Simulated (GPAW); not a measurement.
# A GW run on CsBr (Pm-3m) in GPAW, with inputs changed, part 2 of 2

A base run on CsBr (Pm-3m), then changed inputs.

GPAW 26.7.0; LDA and many-body steps on it, plane waves. Known limits of the many-body steps: not at the basis limit; no spin-orbit coupling.

So far. Step 3 (Fit frequency of the plasmon pole): Against G0W0 in GPAW (4×4×4 mesh, 127 bands, screening to 80 eV, Godby-Needs plasmon pole), the gap moves by +0.038 eV. Step 5 (Treatment of q = 0): Against G0W0 in GPAW (4×4×4 mesh, 127 bands, screening to 80 eV, Godby-Needs plasmon pole), the gap moves by +0.070 eV.

The database entry behind the starting cell differs from later determinations by our own check (0.1 to 0.3 % short, probably kX units), so it need not match the best structure at ambient conditions.

## (7) Response cutoff of 2 eV

Level of this step: G0W0 on LDA, plane waves, PAW (GPAW).

Contents of run.py:

```python
import json
import numpy as np
from gpaw.mpi import world
from gpaw.response.g0w0 import G0W0

gw = G0W0('full.gpw',
    filename='gw',
    kpts=[0],
    bands=(6, 10),
    ecut=2,
    nbands=28,
    integrate_gamma='WS',
    ppa=True)
gw.calculate()
res = {mode: {k: v for k, v in r.items() if k != 'sigma_eskwn'}
       for mode, r in gw.all_results.items()}

if world.rank == 0:
    with open('result.json', 'w') as f:
        json.dump(res, f, default=lambda x: x.tolist())
```

Command:

```console
$ mpirun -n 4 gpaw python run.py
```

Numbers of over 12 decimals in the logs are rounded to 6 here.

Log:

```text
Using integrator: PointIntegrator
FrequencyGridDescriptor(from 0.000+0.000j to 0.000+27.211j eV, 2 points)
Nonperiodic BCs:  [False False False]
Using integrator: PointIntegrator
FrequencyGridDescriptor(from 0.000+0.000j to 0.000+27.211j eV, 2 points)
Nonperiodic BCs:  [False False False]
  ___  _ _ _
 |   || | | |
 | | || | | |
 |__ ||_____|
 |___|

BZ k-points: Symmetries present (total): 48

  [... matrices ...]
64 k-points: 4 x 4 x 4 Monkhorst-Pack grid + [1/8,1/8,1/8]
10 k-points in the irreducible part of the Brillouin zone
       k-points in crystal coordinates                weights
   0:     0.00000000    0.00000000    0.00000000          1/64
   1:     0.25000000    0.00000000    0.00000000          6/64
   2:     0.25000000    0.25000000    0.00000000         12/64
[...]
8:     0.50000000    0.50000000    0.25000000          6/64
   9:     0.50000000    0.50000000    0.50000000          1/64

Distributing spins, k-points and bands (1 x 1 x 4) over 4 processes
Number of blocks: 1

Quasi particle states:
k-points (IBZ indices): [0]
Band range: (6, 10)
  [... matrices ...]
Computational parameters:
Plane wave cut-off: 2 eV
Number of bands: 28
Coulomb cutoff: None
Broadening: 0.1 eV

fxc modes: GW
Kernel: RPA
Using Godby-Needs plasmon-pole approximation:
  Fitting energy: i*E0, E0 = 1.000 Hartree
Summing all q:

Calculating screened Coulomb potential
No Coulomb truncation
FrequencyGridDescriptor(from 0.000+0.000j to 0.000+27.211j eV, 2 points)
Removing empty qpoint cache files...

Calculating chi0 body with:
    Ground state adapter containing:
    Number of spins: 1
    Number of kpoints: 64
    Number of irreducible kpoints: 10
    Number of completely occupied states: 8
    Number of partially occupied states: 8
    Occupied states memory: 1.130493 M / cpu

    Linear response parametrization:
    q_c: [0.0, 0.0, 0.0]
    Number of frequency points: 2
    Planewave cutoff: 2.0
    Number of bands: 28
    Number of planewaves: 1
    Broadening (eta): 1e-06
    comm.size: 4
    kncomm.size: 4
    blockcomm.size: 1

    Memory estimate of potentially large arrays:
        chi0_wGG: 3.0517578125e-05 M / cpu
Integrating chi0 body.

Symmetries of q_c:
    Direct symmetries (Uq -> q): 48
    Indirect symmetries (TUq -> q): 0
In total 48 allowed symmetries.

  [... matrices ...]
10 groups of equivalent kpoints. 84.375% reduction.

Integral kind: response function
Integrating chi0 head and wings.

Symmetries of q_c:
    Direct symmetries (Uq -> q): 48
    Indirect symmetries (TUq -> q): 0
In total 48 allowed symmetries.

  [... matrices ...]
10 groups of equivalent kpoints. 84.375% reduction.

Integral kind: response function wings

Calculating chi0 body with:
    Ground state adapter containing:
    Number of spins: 1
    Number of kpoints: 64
    Number of irreducible kpoints: 10
    Number of completely occupied states: 8
    Number of partially occupied states: 8
    Occupied states memory: 1.130493 M / cpu

    Linear response parametrization:
    q_c: [0.25, 0.0, 0.0]
    Number of frequency points: 2
    Planewave cutoff: 2.0
    Number of bands: 28
    Number of planewaves: 1
    Broadening (eta): 1e-06
    comm.size: 4
    kncomm.size: 4
    blockcomm.size: 1

    Memory estimate of potentially large arrays:
        chi0_wGG: 3.0517578125e-05 M / cpu
Integrating chi0 body.

Symmetries of q_c:
    Direct symmetries (Uq -> q): 8
    Indirect symmetries (TUq -> q): 0
In total 8 allowed symmetries.

  [... matrices ...]
24 groups of equivalent kpoints. 62.5% reduction.

Integral kind: response function

[... 3 further calls ...]

--- the script ended with ---
ValueError: zero-size array to reduction operation maximum which has no identity
```

Elapsed: 14 s, on 4 MPI ranks of Arm Neoverse V2, shared host; peak memory 0.9 GiB.

The run stopped with an error after 14 s.

The program's words: ValueError: zero-size array to reduction operation maximum which has no identity

The fault put into this input: response cutoff of 2 eV.

## (8) Correction for sheets without truncation

run.py, as its differences from that of step 7:

```diff
@@ -9,6 +9,7 @@
     bands=(6, 10),
-    ecut=2,
-    nbands=28,
-    integrate_gamma='WS',
-    ppa=True)
+    ecut=80,
+    nbands=127,
+    integrate_gamma='sphere',
+    ppa=True,
+    q0_correction=True)
 gw.calculate()
```

Command:

```console
$ mpirun -n 4 gpaw python run.py
```

Log:

```text
Using integrator: PointIntegrator
FrequencyGridDescriptor(from 0.000+0.000j to 0.000+27.211j eV, 2 points)
Nonperiodic BCs:  [False False False]
Using integrator: PointIntegrator
FrequencyGridDescriptor(from 0.000+0.000j to 0.000+27.211j eV, 2 points)
Nonperiodic BCs:  [False False False]

--- the script ended with ---
AssertionError
```

The job ended after 12 s (4 MPI ranks; peak memory 0.55 GiB).

The run stopped with an error after 12 s.

The fault put into this input: correction for sheets without truncation.

## (9) Side by side

Times are wall times on 4 MPI ranks of Arm Neoverse V2, shared host, good to a factor of about two.

```csv
run,mesh,bands,screening cutoff (eV),DFT gap (eV),gap on the mesh (eV),direct (eV),time
base,4×4×4,127,80,4.136,6.442,6.442,20 s
fit frequency of the plasmon pole,4×4×4,127,80,4.136,6.479,6.479,20 s
fewer bands,4×4×4,12,80,4.136,7.612,7.612,5.6 s
treatment of q = 0,4×4×4,127,80,4.136,6.511,6.511,20 s
low response cutoff,4×4×4,127,30,4.136,6.149,6.149,17 s
```

## (10) Outcome

```json
{
  "base": "6.442 eV",
  "fit frequency of the plasmon pole": "6.479 eV",
  "fewer bands": "7.612 eV",
  "treatment of q = 0": "6.511 eV",
  "low response cutoff": "6.149 eV",
  "known limits": "not at the basis limit; no spin-orbit coupling"
}
```

**Reading.** Fit frequency of the plasmon pole: +0.038 eV against base (keys changed: E0). Fewer bands: +1.171 eV against base (keys changed: nbands). Treatment of q = 0: +0.070 eV against base (keys changed: integrate_gamma). Low response cutoff: −0.293 eV against base (keys changed: ecut_chi). Bands and cutoff are finite, so the gap is not at the basis limit. The miss can reach some tenths of an eV and take either sign; the mesh is an error of its own. These stock PAW sets were not made for GW; the filled d or f shell of Br lies in the frozen core, which bears on start and correction. In the G0W0 runs levels were corrected at 1 k point alone, so a gap called «on the mesh» is the least over those, and an edge elsewhere would be missed. The many-body steps are scalar-relativistic: spin-orbit coupling is not in them.

[Paths, hosts, dates, memory and timing lines, banners, echoed tables and standing remarks are left out of the program output.]

[Logs are printed without paths, hosts, clocks, repeated set-up lines and the standing remarks that a program may print on its own settings, such as how far it seeks lower states.]

[Runs of the session that timed out or met a known fault of the program may be left out.]

[Hosts, paths, dates, database ids (printed as entryN), source tags and the programs' standing remarks are cut or masked in the printed files.]
